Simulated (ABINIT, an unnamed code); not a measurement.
Planning a run of ABINIT 10.8.3.22 (patched build) on RbH (Fm-3m). The input:

```
acell 3*1.0 Angstrom
rprim 
  -0.000000000000 3.018500000000 3.018500000000
  3.018500000000 -0.000000000000 3.018500000000
  3.018500000000 3.018500000000 0.000000000000
ntypat 2
znucl 37 1
natom 2
typat 1 2
xred 
  0.000000000000 0.000000000000 0.000000000000
  0.500000000000 0.500000000000 0.500000000000
pp_dirpath "pseudos"
pseudos "Rb.upf, H.upf"
ecut 31
ngkpt 6 6 6
nshiftk 1
shiftk 0 0 0
kptopt 1
chksymbreak 0
istwfk *1
occopt 1
irdwfk 1
optdriver 3
nband 55
ecuteps 4.2
inclvkb 2
awtr 1
symchi 1
indata_prefix "in"
outdata_prefix "out"
tmpdata_prefix "tmp"
```

The database entry behind the starting cell differs from later determinations by our own check (0.1 to 0.3 % short, probably kX units), so it need not match the best structure at ambient conditions.

```sh
abinit run.abi > log
```

**Question.** How long will it take on 1 MPI rank of Intel Xeon Platinum 8259CL at 2.50GHz (Skylake/Cascade Lake), shared host, and how much memory?

It took 2.5 min; on shared hardware allow 74 s to 4.9 min. Peak host memory was 0.4 GiB.

[Paths, hosts, dates, memory and timing lines, banners, echoed tables and standing remarks are left out of the program output.]

[Logs are printed without paths, hosts, clocks, repeated set-up lines and the standing remarks that a program may print on its own settings, such as how far it seeks lower states.]

[Runs of the session that timed out or met a known fault of the program may be left out.]

[Hosts, paths, dates, database ids (printed as entryN), source tags and the programs' standing remarks are cut or masked in the printed files.]

[G0W0 gaps are taken among the corrected bands and points alone; a level outside them can change the order at an edge.]

[Where the unnamed code stands beside ABINIT at settings called matched, ABINIT's density can come from a denser mesh and the files from another edition; pairs whose starting gaps differed by over 0.03 eV were left out, so agreement reads better than it is.]
